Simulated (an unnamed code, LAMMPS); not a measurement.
## Zn23Cd16S39 with crystalline order left by the classical run (78 atoms) in motion

How do the atoms of Zn23Cd16S39 with crystalline order left by the classical run (78 atoms) move, and what local order do they keep?

Program: the unnamed code. Level of theory: Kohn-Sham DFT, LDA, PAW (set soft_2), plane waves. Results are calculated unless marked as measured.

### 1. The structure

The cell holds 78 atoms: 23 Zn, 16 Cd and 39 S. Its edges and angles: a = 12.226 Å, b = 12.226 Å, c = 12.226 Å, α = 90.0°, β = 90.0°, γ = 90.0°. 78 atoms (23 Zn, 16 Cd, 39 S) placed at random at 4.14 g/cm³, melted at 2500 K for 10 ps at fixed volume with the Stillinger-Weber II-VI potential (Zhou et al., Phys. Rev. B 88, 085309 (2013)). Quenched from 2500 K to 500 K at 5 K/ps and fixed volume, held 5 ps.

Limits known from the start: The quench rate of 5 K/ps is orders of magnitude faster than experiment, which tends to freeze in extra defects. The network of bonds at the start is that of the classical potential that made the cell. Sampling is at Γ alone, for a cell whose shortest periodic width is 12 Å.

### 2. The classical run that made the cell

A classical potential makes the cell.

This step: classical MD, Stillinger-Weber II-VI potential (Zhou et al., Phys. Rev. B 88, 085309 (2013)) (LAMMPS 22 Jul 2025 - Update 4).

File in.lmp:

```
# melt-quench of Zn23Cd16S39
units metal
atom_style atomic
boundary p p p
region box block 0 12.2258 0 12.2258 0 12.2258
create_box 3 box
mass 1 65.3800   # Zn
mass 2 112.4140   # Cd
mass 3 32.0600   # S
create_atoms 1 random 23 225607 NULL overlap 2.06 maxtry 2000
create_atoms 2 random 16 225614 NULL overlap 2.06 maxtry 2000
create_atoms 3 random 39 225621 NULL overlap 2.06 maxtry 2000
pair_style sw
pair_coeff * * CdTeZnSeHgS0.sw Zn Cd S
neigh_modify delay 0 every 1 check yes
thermo_style custom step time temp pe press density
thermo_modify norm yes
timestep 0.001
thermo 100
min_style cg
minimize 1e-4 1e-4 200 2000
reset_timestep 0
velocity all create 2500 225608 mom yes dist gaussian
fix lim all nve/limit 0.05
fix lan all langevin 2500 2500 0.1 225609 zero yes
thermo 500
run 1000 post no
unfix lim
unfix lan
thermo 1666
fix md all nvt temp 2500 2500 0.1
run 10000 post no
unfix md
thermo 40000
fix md all nvt temp 2500 500 0.1
run 400000 post no
unfix md
thermo 2500
fix md all nvt temp 500 500 0.1
run 5000 post no
unfix md
write_dump all custom glass.dump id type xs ys zs modify sort id
```

Started as:

```sh
lmp -in in.lmp -log none -nocite
```

The program printed:

```text
LAMMPS (22 Jul 2025 - Update 4)
Created orthogonal box = (0 0 0) to (12.2258 12.2258 12.2258)
Created 23 atoms
Created 16 atoms
Created 39 atoms
   Step          Time           Temp          PotEng         Press         Density
         0   0              0              0.90932866     660643.42      4.1370104
        82   0.082          0             -2.3458282      2165.7476      4.1370104
82 steps with 78 atoms
Minimization stats:
  Stopping criterion = energy tolerance
  Energy initial, next-to-last, final =
     0.909328660650868  -2.34561597914755  -2.34582817859177
[... 15 lines left out ...]
[... 1 line left out ...]
10000 steps with 78 atoms
   Step          Time           Temp          PotEng         Press         Density
[... 12 lines left out ...]
400000 steps with 78 atoms
   Step          Time           Temp          PotEng         Press         Density
    411000   411            446.63669     -2.6510931      7293.3678      4.1370104
    412500   412.5          518.88124     -2.6429748      2146.3213      4.1370104
    415000   415            454.64134     -2.6500594      10477.679      4.1370104
    416000   416            533.30116     -2.6498012      5142.0892      4.1370104
5000 steps with 78 atoms
```

### 3. Dynamics started at 300 K

A Nosé–Hoover thermostat steers the temperature while disturbing the dynamics little. The time step is 2.0 fs.

File input.yaml:

```yaml
crystal:
  lattice:
    - [12.2258, 0.0, 0.0]
    - [0.0, 12.2258, 0.0]
    - [0.0, 0.0, 12.2258]
  atoms:
    - { symbol: Zn, position: [0.12058, 0.63513, 0.03336] }
    - { symbol: Zn, position: [0.62654, 0.24576, 0.42232] }
    - { symbol: Zn, position: [0.65693, 0.3896, 0.15984] }
    - { symbol: Zn, position: [0.59663, 0.08565, 0.68066] }
    - { symbol: Zn, position: [0.95865, 0.93907, 0.05594] }
    - { symbol: Zn, position: [0.29058, 0.89596, 0.10307] }
    - { symbol: Zn, position: [0.40898, 0.63303, 0.9026] }
    - { symbol: Zn, position: [0.52067, 0.31836, 0.87301] }
    - { symbol: Zn, position: [0.7884, 0.31655, 0.71817] }
    - { symbol: Zn, position: [0.39804, 0.47394, 0.36967] }
    - { symbol: Zn, position: [0.02351, 0.91251, 0.27866] }
    - { symbol: Zn, position: [0.54283, 0.71139, 0.19449] }
    - { symbol: Zn, position: [0.85487, 0.65356, 0.21714] }
    - { symbol: Zn, position: [0.80072, 0.50045, 0.46869] }
    - { symbol: Zn, position: [0.11118, 0.51009, 0.33342] }
    - { symbol: Zn, position: [0.92066, 0.34909, 0.01802] }
    - { symbol: Zn, position: [0.99402, 0.73696, 0.52339] }
    - { symbol: Zn, position: [0.36483, 0.43454, 0.1259] }
    - { symbol: Zn, position: [0.8581, 0.04139, 0.51362] }
    - { symbol: Zn, position: [0.96233, 0.55794, 0.76826] }
    - { symbol: Zn, position: [0.99196, 0.1207, 0.81574] }
    - { symbol: Zn, position: [0.3362, 0.05827, 0.85632] }
    - { symbol: Zn, position: [0.69332, 0.56679, 0.92546] }
    - { symbol: Cd, position: [0.24702, 0.54834, 0.63581] }
    - { symbol: Cd, position: [0.59175, 0.9263, 0.00197] }
    - { symbol: Cd, position: [0.21636, 0.18142, 0.26843] }
    - { symbol: Cd, position: [0.81416, 0.86247, 0.77045] }
    - { symbol: Cd, position: [0.37077, 0.25905, 0.58463] }
    - { symbol: Cd, position: [0.39725, 0.81864, 0.6391] }
    - { symbol: Cd, position: [0.14654, 0.82536, 0.81097] }
    - { symbol: Cd, position: [0.6797, 0.76066, 0.47351] }
    - { symbol: Cd, position: [0.16206, 0.003, 0.5521] }
    - { symbol: Cd, position: [0.28883, 0.76751, 0.41163] }
    - { symbol: Cd, position: [0.20773, 0.36384, 0.87383] }
    - { symbol: Cd, position: [0.04548, 0.3056, 0.56101] }
    - { symbol: Cd, position: [0.46808, 0.00015, 0.3911] }
    - { symbol: Cd, position: [0.71846, 0.97939, 0.19888] }
    - { symbol: Cd, position: [0.58564, 0.54338, 0.61414] }
    - { symbol: Cd, position: [0.91911, 0.23984, 0.25801] }
    - { symbol: S, position: [0.04084, 0.47861, 0.92388] }
    - { symbol: S, position: [0.95743, 0.72962, 0.06299] }
    - { symbol: S, position: [0.8464, 0.85028, 0.57816] }
    - { symbol: S, position: [0.51669, 0.38886, 0.49584] }
    - { symbol: S, position: [0.38296, 0.43994, 0.93378] }
    - { symbol: S, position: [0.70984, 0.76258, 0.26456] }
    - { symbol: S, position: [0.72851, 0.1854, 0.57709] }
    - { symbol: S, position: [0.25689, 0.7529, 0.97077] }
    - { symbol: S, position: [0.64793, 0.43969, 0.79155] }
    - { symbol: S, position: [0.26377, 0.94804, 0.71184] }
    - { symbol: S, position: [0.58798, 0.11805, 0.2753] }
    - { symbol: S, position: [0.79583, 0.50565, 0.09088] }
    - { symbol: S, position: [0.83302, 0.22402, 0.88273] }
    - { symbol: S, position: [0.14176, 0.02211, 0.13184] }
    - { symbol: S, position: [0.00262, 0.11299, 0.61918] }
    - { symbol: S, position: [0.4291, 0.63247, 0.71093] }
    - { symbol: S, position: [0.16211, 0.14907, 0.91444] }
    - { symbol: S, position: [0.62048, 0.25305, 0.0301] }
    - { symbol: S, position: [0.40781, 0.02998, 0.03157] }
    - { symbol: S, position: [0.07232, 0.3213, 0.36153] }
    - { symbol: S, position: [0.08962, 0.66871, 0.6872] }
    - { symbol: S, position: [0.40789, 0.83878, 0.2614] }
    - { symbol: S, position: [0.25335, 0.56985, 0.44232] }
    - { symbol: S, position: [0.51663, 0.51146, 0.21607] }
    - { symbol: S, position: [0.94146, 0.59954, 0.38262] }
    - { symbol: S, position: [0.7452, 0.35271, 0.33491] }
    - { symbol: S, position: [0.11069, 0.85627, 0.43279] }
    - { symbol: S, position: [0.88133, 0.04286, 0.31946] }
    - { symbol: S, position: [0.6882, 0.02742, 0.83935] }
    - { symbol: S, position: [0.56794, 0.7026, 0.99468] }
    - { symbol: S, position: [0.83619, 0.67078, 0.85364] }
    - { symbol: S, position: [0.18747, 0.50744, 0.15906] }
    - { symbol: S, position: [0.29756, 0.11703, 0.45154] }
    - { symbol: S, position: [0.9041, 0.43829, 0.62742] }
    - { symbol: S, position: [0.21448, 0.35439, 0.67511] }
    - { symbol: S, position: [0.45052, 0.1801, 0.75638] }
    - { symbol: S, position: [0.39256, 0.23855, 0.15149] }
    - { symbol: S, position: [0.55431, 0.92662, 0.55583] }
    - { symbol: S, position: [0.97818, 0.93338, 0.86478] }
kpoints:
  mp_grid: { grid: [1, 1, 1] }
hamiltonian:
  xc: lda
scf:
  occupations: { method: gaussian, width: 0.025 }
output:
  forces: true
md:
  timestep: 2.0
  n_steps: 52
  ensemble: nvt_nose_hoover
  temperature: 300
  initial_velocities: maxwell_boltzmann
  seed: 9624
```

Started as:

```sh
dft run input.yaml --threads 4 --pin off --max-ram 8192MiB --backend cpu --events-out ev --progress --plain --runs-dir out
```

The program printed:

```text
Warning: md: disabling space-group detection — thermal motion breaks the input geometry's symmetry, so no spatial operation reduces the k-mesh or symmetrises the density; time reversal is kept, so that k and −k are solved as one point where they differ and the mesh holds both, and exact exchange and, on two spinor components, a DFT+U term hold to it where the run has them: [...]
Engine: dft, x86_64-unknown-linux-gnu
Pseudopotentials: kind: paw
Pseudopotential: Zn, paw, valence charge 12, recommended cutoff 420 eV (normal), Zn.paw
Pseudopotential: Cd, paw, valence charge 20, recommended cutoff 420 eV (normal), Cd.paw
Pseudopotential: S, paw, valence charge 6, recommended cutoff 420 eV (normal), S.paw
[... 3 lines on functional and potentials left out ...]
Crystal: 78 atoms, lattice volume = 1827.393 Å³
Basis set: ecut = 420 eV, 35729 PW (Γ)
Bands: 498, of which v1, the nominal top of the filled ones, is band 415 counted from 1 (414 counted from 0)
Symmetry: 1 space group operations
k-points: 1
[... 10 lines on functional and potentials left out ...]
Initial density: superposition of atomic densities (neutral atoms: chi_scale 0, normalization atom), corrected by the library's trained network
Initial wavefunctions: pseudopotential atomic-orbital guess
Functional: x = slater, c = lda
SCF iter   1: F=—  HF=-238492.652033 eV  |F-HF|=—  |Δ(HF+E_count)|=         —  Δρ=8.63e-3  dr2=2.58e0  ethr=1.77e-3  ⟨swp⟩=6.0  Hψ=1800  notcnv=0  defer=28
preconditioner: auto → LDOS  [insulator: Δε(μ)=0.065 eV  Ē_g=10.130 eV  σ=0.025 eV  W_gap=0.93  n_scr=436 (ndim 8)  ℏωp=23.0 eV  f_vac=0.082  D(μ)=16.67/eV (n_scr^D=80)  ε∞_Penn≈6.2  β→1.0]
SCF iter   2: F=—  HF=-238492.515894 eV  |F-HF|=—  |Δ(HF+E_count)|=   1.36e-1  Δρ=1.01e-2  dr2=3.66e0  ethr=3.11e-4  ⟨swp⟩=3.0  Hψ=968  notcnv=0  defer=78
SCF iter   3: F=—  HF=-238492.177969 eV  |F-HF|=—  |Δ(HF+E_count)|=   3.38e-1  Δρ=2.52e-3  dr2=2.97e-1  ethr=3.11e-4  ⟨swp⟩=2.0  Hψ=738  notcnv=0  defer=78
SCF iter   4: F=—  HF=-238492.150733 eV  |F-HF|=—  |Δ(HF+E_count)|=   2.72e-2  Δρ=1.13e-3  dr2=6.64e-2  ethr=3.58e-5  ⟨swp⟩=3.0  Hψ=898  notcnv=0  defer=75
SCF iter   5: F=—  HF=-238492.145856 eV  |F-HF|=—  |Δ(HF+E_count)|=   4.88e-3  Δρ=7.25e-4  dr2=2.28e-2  ethr=8.00e-6  ⟨swp⟩=2.0  Hψ=737  notcnv=0  defer=75
SCF iter   6: F=—  HF=-238492.143663 eV  |F-HF|=—  |Δ(HF+E_count)|=   2.19e-3  Δρ=5.68e-4  dr2=1.77e-2  ethr=2.75e-6  ⟨swp⟩=2.0  Hψ=655  notcnv=0  defer=75
SCF iter   7: F=—  HF=-238492.143247 eV  |F-HF|=—  |Δ(HF+E_count)|=   4.17e-4  Δρ=4.53e-4  dr2=1.03e-2  ethr=2.13e-6  ⟨swp⟩=2.0  Hψ=437  notcnv=0  defer=75
SCF iter   8: F=—  HF=-238492.142896 eV  |F-HF|=—  |Δ(HF+E_count)|=   3.51e-4  Δρ=2.20e-4  dr2=2.63e-3  ethr=1.24e-6  ⟨swp⟩=2.0  Hψ=645  notcnv=0  defer=75
SCF iter   9: F=—  HF=-238492.142707 eV  |F-HF|=—  |Δ(HF+E_count)|=   1.90e-4  Δρ=1.42e-4  dr2=1.09e-3  ethr=3.17e-7  ⟨swp⟩=2.0  Hψ=645  notcnv=0  defer=75
SCF iter  10: F=—  HF=-238492.142663 eV  |F-HF|=—  |Δ(HF+E_count)|=   4.37e-5  Δρ=1.08e-4  dr2=6.11e-4  ethr=1.31e-7  ⟨swp⟩=2.0  Hψ=645  notcnv=0  defer=75
SCF iter  11: F=—  HF=-238492.142701 eV  |F-HF|=—  |Δ(HF+E_count)|=   3.83e-5  Δρ=6.85e-5  dr2=2.57e-4  ethr=7.36e-8  ⟨swp⟩=2.0  Hψ=644  notcnv=0  defer=75
SCF iter  12: F=—  HF=-238492.142489 eV  |F-HF|=—  |Δ(HF+E_count)|=   2.13e-4  Δρ=4.24e-5  dr2=9.70e-5  ethr=3.09e-8  ⟨swp⟩=2.0  Hψ=644  notcnv=0  defer=75
SCF iter  13: F=—  HF=-238492.142626 eV  |F-HF|=—  |Δ(HF+E_count)|=   1.37e-4  Δρ=2.59e-5  dr2=3.04e-5  ethr=1.17e-8  ⟨swp⟩=2.0  Hψ=737  notcnv=0  defer=75
SCF iter  14: F=—  HF=-238492.146247 eV  |F-HF|=—  |Δ(HF+E_count)|=   3.62e-3  Δρ=1.55e-5  dr2=1.11e-5  ethr=3.67e-9  ⟨swp⟩=2.0  Hψ=655  notcnv=0  defer=75
SCF iter  15: F=—  HF=-238492.146246 eV  |F-HF|=—  |Δ(HF+E_count)|=   1.43e-6  Δρ=9.37e-6  dr2=4.16e-6  ethr=1.33e-9  ⟨swp⟩=2.0  Hψ=655  notcnv=0  defer=75
SCF iter  16: F=—  HF=-238492.146246 eV  |F-HF|=—  |Δ(HF+E_count)|=   3.88e-7  Δρ=5.39e-6  dr2=1.21e-6  ethr=5.01e-10  ⟨swp⟩=2.0  Hψ=655  notcnv=0  defer=75
SCF iter  17: F=—  HF=-238492.146245 eV  |F-HF|=—  |Δ(HF+E_count)|=   1.40e-7  Δρ=3.15e-6  dr2=4.62e-7  ethr=1.46e-10  ⟨swp⟩=2.0  Hψ=655  notcnv=0  defer=75
SCF iter  18: F=—  HF=-238492.146245 eV  |F-HF|=—  |Δ(HF+E_count)|=   5.24e-8  Δρ=1.61e-6  dr2=1.24e-7  ethr=5.57e-11  ⟨swp⟩=2.0  Hψ=655  notcnv=0  defer=75
SCF iter  19: F=-238492.146245 eV  HF=-238492.146245 eV  |F-HF|=3.20e-8  |Δ(HF+E_count)|=   1.37e-8  Δρ=8.80e-7  dr2=3.59e-8  ethr=9.40e-12  ⟨swp⟩=3.0  Hψ=1244  notcnv=0
SCF 1 converged in 19 iterations: F = -238492.146245 eV  dr2 = 3.59e-8
  greatest PAW one-centre occupation: 1.000 electrons in one spin orbital (limit 2), on the Cd atom at site 28 (counted from 0), in its partial waves of l = 0
md step     0: t =     0.00 fs  T =   300.0 K  F+E_penalty+E_count = -238492.14624529 eV  E_kin = 2.985906 eV  conserved = -238489.16033931 eV  (19 SCF iters)
[... from here on, the SCF cycles and remarks between the steps are left out ...]
md step     1: t =     2.00 fs  T =   301.7 K  F+E_penalty+E_count = -238492.16268852 eV  E_kin = 3.002366 eV  conserved = -238489.16032064 eV  (15 SCF iters)
[...]
md step     6: t =    12.00 fs  T =   353.8 K  F+E_penalty+E_count = -238492.68430414 eV  E_kin = 3.521757 eV  conserved = -238489.16101725 eV  (5 SCF iters)
md step     7: t =    14.00 fs  T =   371.5 K  F+E_penalty+E_count = -238492.86170551 eV  E_kin = 3.697501 eV  conserved = -238489.16130722 eV  (5 SCF iters)
md step     8: t =    16.00 fs  T =   390.7 K  F+E_penalty+E_count = -238493.05494753 eV  E_kin = 3.888249 eV  conserved = -238489.16163254 eV  (5 SCF iters)
md step     9: t =    18.00 fs  T =   410.8 K  F+E_penalty+E_count = -238493.25919294 eV  E_kin = 4.088894 eV  conserved = -238489.16197628 eV  (5 SCF iters)
md step    10: t =    20.00 fs  T =   431.4 K  F+E_penalty+E_count = -238493.46936227 eV  E_kin = 4.294043 eV  conserved = -238489.16231919 eV  (13 SCF iters)
md step    11: t =    22.00 fs  T =   452.0 K  F+E_penalty+E_count = -238493.68043745 eV  E_kin = 4.498326 eV  conserved = -238489.16264103 eV  (5 SCF iters)
md step    12: t =    24.00 fs  T =   471.9 K  F+E_penalty+E_count = -238493.88776858 eV  E_kin = 4.696711 eV  conserved = -238489.16292636 eV  (4 SCF iters)
md step    13: t =    26.00 fs  T =   490.8 K  F+E_penalty+E_count = -238494.08731961 eV  E_kin = 4.884756 eV  conserved = -238489.16316733 eV  (4 SCF iters)
md step    14: t =    28.00 fs  T =   508.3 K  F+E_penalty+E_count = -238494.27582938 eV  E_kin = 5.058797 eV  conserved = -238489.16335969 eV  (4 SCF iters)
md step    15: t =    30.00 fs  T =   524.1 K  F+E_penalty+E_count = -238494.45087452 eV  E_kin = 5.216024 eV  conserved = -238489.16350356 eV  (5 SCF iters)
md step    16: t =    32.00 fs  T =   538.0 K  F+E_penalty+E_count = -238494.61081638 eV  E_kin = 5.354438 eV  conserved = -238489.16361200 eV  (4 SCF iters)
md step    17: t =    34.00 fs  T =   549.9 K  F+E_penalty+E_count = -238494.75462537 eV  E_kin = 5.472693 eV  conserved = -238489.16370923 eV  (5 SCF iters)
md step    18: t =    36.00 fs  T =   559.6 K  F+E_penalty+E_count = -238494.88159889 eV  E_kin = 5.569844 eV  conserved = -238489.16381742 eV  (5 SCF iters)
md step    19: t =    38.00 fs  T =   567.2 K  F+E_penalty+E_count = -238494.99101875 eV  E_kin = 5.645023 eV  conserved = -238489.16395612 eV  (4 SCF iters)
md step    20: t =    40.00 fs  T =   572.4 K  F+E_penalty+E_count = -238495.08182997 eV  E_kin = 5.697134 eV  conserved = -238489.16414193 eV  (13 SCF iters)
md step    21: t =    42.00 fs  T =   575.2 K  F+E_penalty+E_count = -238495.15244474 eV  E_kin = 5.724690 eV  conserved = -238489.16437607 eV  (5 SCF iters)
md step    22: t =    44.00 fs  T =   575.3 K  F+E_penalty+E_count = -238495.20077976 eV  E_kin = 5.725883 eV  conserved = -238489.16463577 eV  (4 SCF iters)
md step    23: t =    46.00 fs  T =   572.6 K  F+E_penalty+E_count = -238495.22461542 eV  E_kin = 5.698953 eV  conserved = -238489.16487419 eV  (4 SCF iters)
[...]
md step    45: t =    90.00 fs  T =   594.2 K  F+E_penalty+E_count = -238496.59429640 eV  E_kin = 5.913999 eV  conserved = -238489.16482119 eV  (4 SCF iters)
md step    46: t =    92.00 fs  T =   597.1 K  F+E_penalty+E_count = -238496.67630296 eV  E_kin = 5.943056 eV  conserved = -238489.16472420 eV  (4 SCF iters)
md step    47: t =    94.00 fs  T =   599.1 K  F+E_penalty+E_count = -238496.74962461 eV  E_kin = 5.962510 eV  conserved = -238489.16460892 eV  (4 SCF iters)
md step    48: t =    96.00 fs  T =   600.3 K  F+E_penalty+E_count = -238496.81648430 eV  E_kin = 5.974508 eV  conserved = -238489.16448897 eV  (4 SCF iters)
md step    49: t =    98.00 fs  T =   601.0 K  F+E_penalty+E_count = -238496.87921526 eV  E_kin = 5.981314 eV  conserved = -238489.16437429 eV  (3 SCF iters)
md step    50: t =   100.00 fs  T =   601.3 K  F+E_penalty+E_count = -238496.94007477 eV  E_kin = 5.985123 eV  conserved = -238489.16427163 eV  (9 SCF iters)
md step    51: t =   102.00 fs  T =   601.6 K  F+E_penalty+E_count = -238497.00110751 eV  E_kin = 5.987917 eV  conserved = -238489.16418379 eV  (4 SCF iters)
md step    52: t =   104.00 fs  T =   602.0 K  F+E_penalty+E_count = -238497.06408134 eV  E_kin = 5.991398 eV  conserved = -238489.16411574 eV  (10 SCF iters)
SCF converged after 10 iterations
Free energy (F): -238497.064081 eV
Harris-Foulkes:  -238497.064081 eV  (|F-HF|=3.09e-8)
Internal energy: -238497.064069 eV  (E = F + TS)
E sigma→0 (E₀):  -238497.064075 eV
Entropy (-TS):   -0.000012 eV (-0.000 meV/atom)
Fermi energy:    5.621870 eV
--- Per-component energies (eV) ---
  E_band       = -9008.214020
  E_kinetic    = 15265.015636
  E_local      = -121494.979851  (includes V_loc(G=0)·N_el)
  E_nonlocal   = 15992.648626
  E_hartree    = 53714.324929
  E_xc         = -9656.287484
  E_vxc        = -8165.184045  (∫ρ·V_xc dr)
  E_paw        = -125737.371828  (= ΣΔE_a)
  E_vpaw       = -18034.366631  (= ΣTr[D̂ρ^β])
  E_aug_tail   = -0.008180  (compensation charges beyond the density's cutoff)
  E_ewald      = -66634.459972
  E_core_change = 54.054055  (= ΣΔE_core)
  E_smearing   = -0.000012  (= −TS)
  E_closure    = 0.000000  (closes the sum)
  Σ components = -238497.064081   (vs F -238497.064081, Δ=0.00e0)
--- Forces (eV/Å), atoms counted from 1 ---
  atom   1  Zn    -1.09164789     1.05720378    -0.22893764
  atom   2  Zn    -0.18862712    -0.46587090     0.08823327
  atom   3  Zn     0.64811162    -0.40799726    -0.42842594
  atom   4  Zn    -0.91329124     0.77193039    -1.17847205
  atom   5  Zn    -0.17795853    -0.19101869    -0.03608723
  atom   6  Zn     0.96024085    -1.08979231    -0.15197179
  atom   7  Zn    -0.13287271     0.03412653    -0.52228582
  atom   8  Zn    -0.33266553    -0.30687894     0.27753895
  atom   9  Zn     0.16608827     0.11805109    -0.05773934
  atom  10  Zn    -0.44352733    -0.09240861     0.32176889
  atom  11  Zn     0.29409891     0.30319958    -1.11835084
  atom  12  Zn     0.16391940    -0.18720703    -0.09208766
  atom  13  Zn    -0.01108202     0.30216473    -0.35519178
  atom  14  Zn    -0.46368757    -0.51019250     0.28509456
[...]
atom  77  S     -0.16509841     0.00468936     0.56712706
  atom  78  S     -0.45511584     0.22169183    -0.07012382
  max |Σ_I F_I| component: 1.97e-4 eV/Å
--- MD trajectory: 52 steps, t = 0.0 → 104.0 fs ---
  final state: T = 602.0 K   F+E_penalty+E_count = -238497.06408134 eV   E_kin = 5.991398 eV
  conserved energy: peak-to-peak 4.702e-3 eV (6.028e-5 eV/atom) over 104.0 fs
```

Elapsed: 4.8 min, on 4 threads of AMD EPYC 9R45, shared host; peak memory 2.9 GiB.

The program notes that it switched symmetry off.

Rows from the run:

```csv
time (fs),T (K),potential (meV/atom),conserved (meV/atom)
0.0,300,0.0,0.00
6.0,314,-1.8,0.00
14.0,371,-9.2,-0.01
20.0,431,-17.0,-0.03
28.0,508,-27.3,-0.04
34.0,550,-33.4,-0.04
42.0,575,-38.5,-0.05
48.0,567,-39.4,-0.06
56.0,521,-36.5,-0.04
62.0,491,-34.8,-0.01
70.0,505,-39.1,-0.03
76.0,539,-45.4,-0.05
84.0,578,-53.0,-0.06
90.0,594,-57.0,-0.06
98.0,601,-60.7,-0.05
104.0,602,-63.0,-0.05
```

Mean square displacement from the first frame to the last: Zn 0.17 Å², Cd 0.066 Å², S 0.11 Å².

(Continued in part 2 of 2.)

[Logs are printed without paths, hosts, clocks, repeated set-up lines and the standing remarks that a program may print on its own settings, such as how far it seeks lower states.]

[Hosts, paths, dates, database ids (printed as entryN), source tags and the programs' standing remarks are cut or masked in the printed files.]
